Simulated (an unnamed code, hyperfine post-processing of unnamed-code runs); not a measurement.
# LiCoPO4: paramagnetic NMR shifts, part 2 of 2

Wanted: contact shifts and dipolar anisotropies of 7Li, 31P and 17O in paramagnetic LiCoPO4 at 320 K.

DFT, PBEsol+U, plane-wave PAW, default files, collinear spin, scalar-relativistic.

So far. Step 2 (Saturated spin state): Spin density in the bc plane at fractional x = 0.178, with atoms of Co and P and O and Li within 0.2 Å of it.

## (3) One ion reversed at a time

Above the ordering point the moments are not free: their couplings set the Weiss constant, which scales every shift. Reversing one ion measures these couplings, and shows at once how much of each shift that ion sends.

The input, input.yaml:

```yaml
crystal:
  lattice:
    - [5.1130940047, 0.0, 0.0]
    - [0.0003634206, 8.4924866277, 0.0]
    - [0.0007741954, 2.6537333266, 8.2414364131]
  atoms:
    - { symbol: Co, position: [0.81765035, 0.6456757744, 0.7424768945], spin: -2.5 }
    - { symbol: Co, position: [0.6833292625, 0.0190714059, 0.2481287194], spin: 2.5 }
    - { symbol: Co, position: [0.1823545043, 0.1456690599, 0.7424860829], spin: 2.5 }
    - { symbol: Co, position: [0.316714398, 0.5190591898, 0.2481209681], spin: 2.5 }
    - { symbol: P, position: [0.1924096911, 0.1459317128, 0.3690254813] }
    - { symbol: P, position: [0.8076123806, 0.6459377831, 0.3690195887] }
    - { symbol: P, position: [0.690367872, 0.2615634168, 0.8646948013] }
    - { symbol: P, position: [0.3096101914, 0.7615548964, 0.8647037109] }
    - { symbol: O, position: [0.7516469934, 0.1108264195, 0.0141812607] }
    - { symbol: O, position: [0.248330658, 0.6108200855, 0.0141907728] }
    - { symbol: O, position: [0.8934906563, 0.1138572978, 0.3899392414] }
    - { symbol: O, position: [0.106525109, 0.6138473391, 0.3899374] }
    - { symbol: O, position: [0.3060388776, 0.185270796, 0.5196846851] }
    - { symbol: O, position: [0.6939558977, 0.68525569, 0.5196941878] }
    - { symbol: O, position: [0.2512850163, 0.2980740654, 0.2199438828] }
    - { symbol: O, position: [0.7487505882, 0.7980878288, 0.2199522601] }
    - { symbol: O, position: [0.812683919, 0.2239716506, 0.7150032472] }
    - { symbol: O, position: [0.1873237461, 0.7239670877, 0.7150145081] }
    - { symbol: O, position: [0.3911388292, 0.2886644095, 0.8398535287] }
    - { symbol: O, position: [0.6088308353, 0.7886858301, 0.8398331129] }
    - { symbol: O, position: [0.6696790084, 0.491750853, 0.3460132489] }
    - { symbol: O, position: [0.3303522189, 0.991734727, 0.3460327848] }
    - { symbol: O, position: [0.8203830947, 0.4175296443, 0.888601257] }
    - { symbol: O, position: [0.179561102, 0.917523207, 0.8886083227] }
    - { symbol: Li, position: [0.6836771772, 0.2569030936, 0.4951791239] }
    - { symbol: Li, position: [0.3163399573, 0.7569013253, 0.495189261] }
    - { symbol: Li, position: [0.1780924739, 0.3871271725, 0.9860456408] }
    - { symbol: Li, position: [0.8218641915, 0.8871462382, 0.9860460262] }
magnetization:
  spin_polarized: true
kpoints:
  mp_grid: { grid: [4, 3, 3] }
scf:
  lower_state_search: "off"
  occupations: { method: fermi_dirac, width: 0.02 }
hamiltonian:
  xc: pbesol
  hubbard: [{ species: Co, l: d, u_eff: 3.3 }]
output:
  efg:
    contact_densities: true
    quadrupole_moments_barn: { Co: 0.42, O: -0.02558, Li: -0.0401 }
  forces: false
```

Started as:

```
$ dft run input.yaml --threads 4 --pin off --max-ram 16384MiB --backend cpu --events-out ev --progress --plain --runs-dir out
```

The program printed:

```text
[a pick of lines, long numbers rounded; other set-up, energy and force rows are left out]
[...]
atom   1  Co V_zz =    +2.155411   η = 0.5474   by run symmetry: allowed   C_q = +21.8894 MHz
[...]
atom   2  Co V_zz =    +4.829990   η = 0.5157   by run symmetry: allowed   C_q = +49.0512 MHz
[...]
atom   3  Co V_zz =    +2.167296   η = 0.5313   by run symmetry: allowed   C_q = +22.0101 MHz
[...]
atom   4  Co V_zz =    +4.823597   η = 0.5138   by run symmetry: allowed   C_q = +48.9863 MHz
[...]
atom   5  P  V_zz =    +0.501964   η = 0.9312   by run symmetry: allowed
[...]
atom   6  P  V_zz =    +0.500100   η = 0.9257   by run symmetry: allowed
[...]
atom   7  P  V_zz =    -0.569276   η = 0.4800   by run symmetry: allowed
[...]
atom   8  P  V_zz =    -0.565941   η = 0.4933   by run symmetry: allowed
[...]
atom   9  O  V_zz =    +9.361243   η = 0.2456   by run symmetry: allowed   C_q = -5.7901 MHz
[...]
atom  14  O  V_zz =    +9.226202   η = 0.4282   by run symmetry: allowed   C_q = -5.7066 MHz
[...]
atom  15  O  V_zz =    +8.369868   η = 0.4602   by run symmetry: allowed   C_q = -5.1769 MHz
[...]
atom  16  O  V_zz =    +8.356655   η = 0.4629   by run symmetry: allowed   C_q = -5.1688 MHz
[...]
atom  21  O  V_zz =    +8.503803   η = 0.5618   by run symmetry: allowed   C_q = -5.2598 MHz
[...]
atom  22  O  V_zz =    +8.508720   η = 0.5615   by run symmetry: allowed   C_q = -5.2628 MHz
[...]
atom  23  O  V_zz =    +9.120140   η = 0.4199   by run symmetry: allowed   C_q = -5.6410 MHz
[...]
atom  24  O  V_zz =    +9.121640   η = 0.4202   by run symmetry: allowed   C_q = -5.6419 MHz
[...]
atom  25  Li V_zz =    -0.043289   η = 0.9886   by run symmetry: allowed   C_q = +0.0420 MHz
[...]
atom  26  Li V_zz =    -0.043424   η = 0.9907   by run symmetry: allowed   C_q = +0.0421 MHz
[...]
atom  27  Li V_zz =    +0.097175   η = 0.3373   by run symmetry: allowed   C_q = -0.0942 MHz
[...]
atom  28  Li V_zz =    +0.097307   η = 0.3341   by run symmetry: allowed   C_q = -0.0944 MHz
[...]
Occupation matrices written to <dir>
```

It took 30 s on 4 threads of AMD EPYC 9R45, shared host; peak memory 2.4 GiB.

The parallel state has -33127.2614 eV at zero smearing. Each flip reverses one ion with all its periodic images. It gives an energy and, by half the change of the contact field, the share of that set of ions in each shift at 320 K (ppm; atoms of one site can get unlike shares):

```tsv
atom reversed	energy (eV)	change (meV)	Li(1)	Li(2)	P(1)	P(2)	O(1)	O(2)	O(3)
Co1	-33127.2639	-2.5	7.0 / 26	12 / 111	6.6 / 1610	1390 / 2040	204 / 603	-6.9 / 26	0.6 / 10400
Co2	-33127.2655	-4.1	-6.1 / 98	-3.2 / 14	605 / 1640	5.1 / 2370	18 / 12000	123 / 9570	289 / 448
Co3	-33127.2639	-2.5	7.1 / 26	12 / 111	6.7 / 1610	1390 / 2040	205 / 603	-6.9 / 26	0.7 / 10400
```

In mean-field theory Θ = ΔE (S + 1) / (6 S k_B), as a plain mean over the flips, not weighted by how often each ion occurs: Θ = -10 K. Couplings between an ion and its own images are missing, but in this cell they lie beyond the nearest magnetic neighbours. Θ = 0 is used for the shifts.

## (4) Other levels of theory

Spin transfer to the ligands hangs on how far the functional delocalises the open shell, so other levels show how much the fields depend on it.

Contact fields (T) with all moments parallel; times on 4 threads of AMD EPYC 9R45, shared host. Each level takes the cutoff that its files ask for.

```tsv
level	moment (μB)	time	Li(1)	Li(2)	P(1)	P(2)	O(1)	O(2)
PBEsol +U Co 3.3 eV	12.00	34 s	0.0356	0.0382	1.10	1.66	3.67	2.78
r2SCAN	12.00	60 s	0.0249	0.0285	0.914	1.53	4.69	3.69
LDA +U Co 3 eV	12.00	26 s	0.0353	0.0397	0.893	1.49	3.72	2.76
```

## (5) From fields to shifts

The shift is δ = B · g μB (S + 1) / (3 k_B (T − Θ)) with g = 2; at 320 K and Θ = 0 K one tesla gives 3499 ppm. The anisotropy is a sum over point dipoles on the Co ions, scaled alike; on atoms bound to Co, spin in their own p shell adds an anisotropy that this leaves out.

```tsv
site	nucleus	δ_iso (ppm)	with the calculated Θ	reduced anisotropy (ppm)	asymmetry
Li(1)	7Li	125	121	369	0.65
Li(2)	7Li	134	130	620	0.89
P(1)	31P	3860	3750	-306	0.37
P(2)	31P	5800	5630	269	0.89
O(1)	17O	12800	12500	2650	0.13
O(2)	17O	9710	9420	2540	0.07
O(3)	17O	11100	10800	2590	0.19
O(4)	17O	11000	10700	2380	0.16
O(5)	17O	9750	9460	2460	0.13
O(6)	17O	9330	9050	2350	0.07
O(7)	17O	9260	8980	2480	0.03
O(8)	17O	10500	10200	2440	0.14
```

The reduced anisotropy is δ_zz − δ_iso, with zz the principal value farthest from δ_iso. The Weiss constant adds its own doubt: exchange couplings from semilocal functionals with a U can miss even their sign, and a Θ lower by 100 K would lower every shift by 24 %.

## (6) A run that failed

One trial run was spoilt on purpose (a keyword of another program).

input.yaml, as its differences from that of step 3:

```diff
@@ -6,6 +6,6 @@
   atoms:
-    - { symbol: Co, position: [0.81765035, 0.6456757744, 0.7424768945], spin: -2.5 }
-    - { symbol: Co, position: [0.6833292625, 0.0190714059, 0.2481287194], spin: 2.5 }
-    - { symbol: Co, position: [0.1823545043, 0.1456690599, 0.7424860829], spin: 2.5 }
-    - { symbol: Co, position: [0.316714398, 0.5190591898, 0.2481209681], spin: 2.5 }
+    - { symbol: Co, position: [0.81765035, 0.6456757744, 0.7424768945], spin: 3.0 }
+    - { symbol: Co, position: [0.6833292625, 0.0190714059, 0.2481287194], spin: 3.0 }
+    - { symbol: Co, position: [0.1823545043, 0.1456690599, 0.7424860829], spin: 3.0 }
+    - { symbol: Co, position: [0.316714398, 0.5190591898, 0.2481209681], spin: 3.0 }
     - { symbol: P, position: [0.1924096911, 0.1459317128, 0.3690254813] }
@@ -41,2 +41,4 @@
   occupations: { method: fermi_dirac, width: 0.02 }
+  mixing_beta: 400
+  max_iter: 100
 hamiltonian:
@@ -48,2 +50,2 @@
     quadrupole_moments_barn: { Co: 0.42, O: -0.02558, Li: -0.0401 }
-  forces: false
+  forces: true
```

The program printed:

```text
Error: YAML parse error: error: line 42 column 3: unknown field `mixing_beta`, expected one of max_iter, algorithm, n_extra_bands, self_checks, convergence, lower_state_search, omitted_lower_state_checks, lower_solution_reach, mixing, occupations, eigensolver, initial_density, exx
  --> <input>:42:3
   |
40 |   lower_state_search: "off"
41 |   occupations: { method: fermi_dirac, width: 0.02 }
42 |   mixing_beta: 400
   |   ^ unknown field `mixing_beta`, expected one of max_iter, algorithm, n_extra_bands, self_checks, convergence, lower_state_search, omitted_lower_state_checks, lower_solution_reach, mixing, occupations, eigensolver, initial_density, exx
43 |   max_iter: 100
44 | hamiltonian:
   |
```

Wall time 0.02 s (4 threads); peak memory 0.038 GiB.

The program refused it. It gives no fields.

## (7) Summary of results

```yaml
spin_of_co: 1.50
weiss_constant_mean_field_rough_not_used: -10 K
7li_contact_shift_at_320_k_theta_0_k: 125, 134 ppm
31p_contact_shift_at_320_k_theta_0_k: 3860, 5800 ppm
17o_contact_shift_at_320_k_theta_0_k: 12800, 9710, 11100, 11000, 9750, 9330, 9260, 10500 ppm
```

In words: At 320 K the Co moments shift 7Li on Li(1) by 125 ppm, 7Li on Li(2) by 134 ppm, 31P on P(1) by 3860 ppm, 31P on P(2) by 5800 ppm, 17O on O(1) by 12800 ppm and 17O on O(2) by 9710 ppm, scaled with a pure Curie law. No measured Weiss constant is at hand, and the one from single flips is too rough to scale with, so the shifts are given for a pure Curie law; each 30 K of Θ would move them by about 9 %. The calculated Θ of -10 K would multiply them by 0.97. Over the levels shown that keep the moment, the field at Li(1) runs from 0.0249 T (r2SCAN) to 0.0356 T (PBEsol +U Co 3.3 eV). All this holds only well above the ordering temperature and the strongest exchange, neither of which is computed. The orbital (chemical) shift and the pseudocontact shift from g anisotropy are not included. The moment is taken as spin only; Co in this state can carry an orbital part, which raises the real effective moment. For anions bound to the magnetic ion the point-dipole anisotropy lacks the spin in their own p orbitals, and their lines are broad and relax fast. The dipole sum is for a spherical crystallite; bulk susceptibility, which broadens real lines, and quadrupolar couplings are left out.

[Logs are printed without paths, hosts, clocks, repeated set-up lines and the standing remarks that a program may print on its own settings, such as how far it seeks lower states.]

[Hosts, paths, dates, database ids (printed as entryN), source tags and the programs' standing remarks are cut or masked in the printed files.]
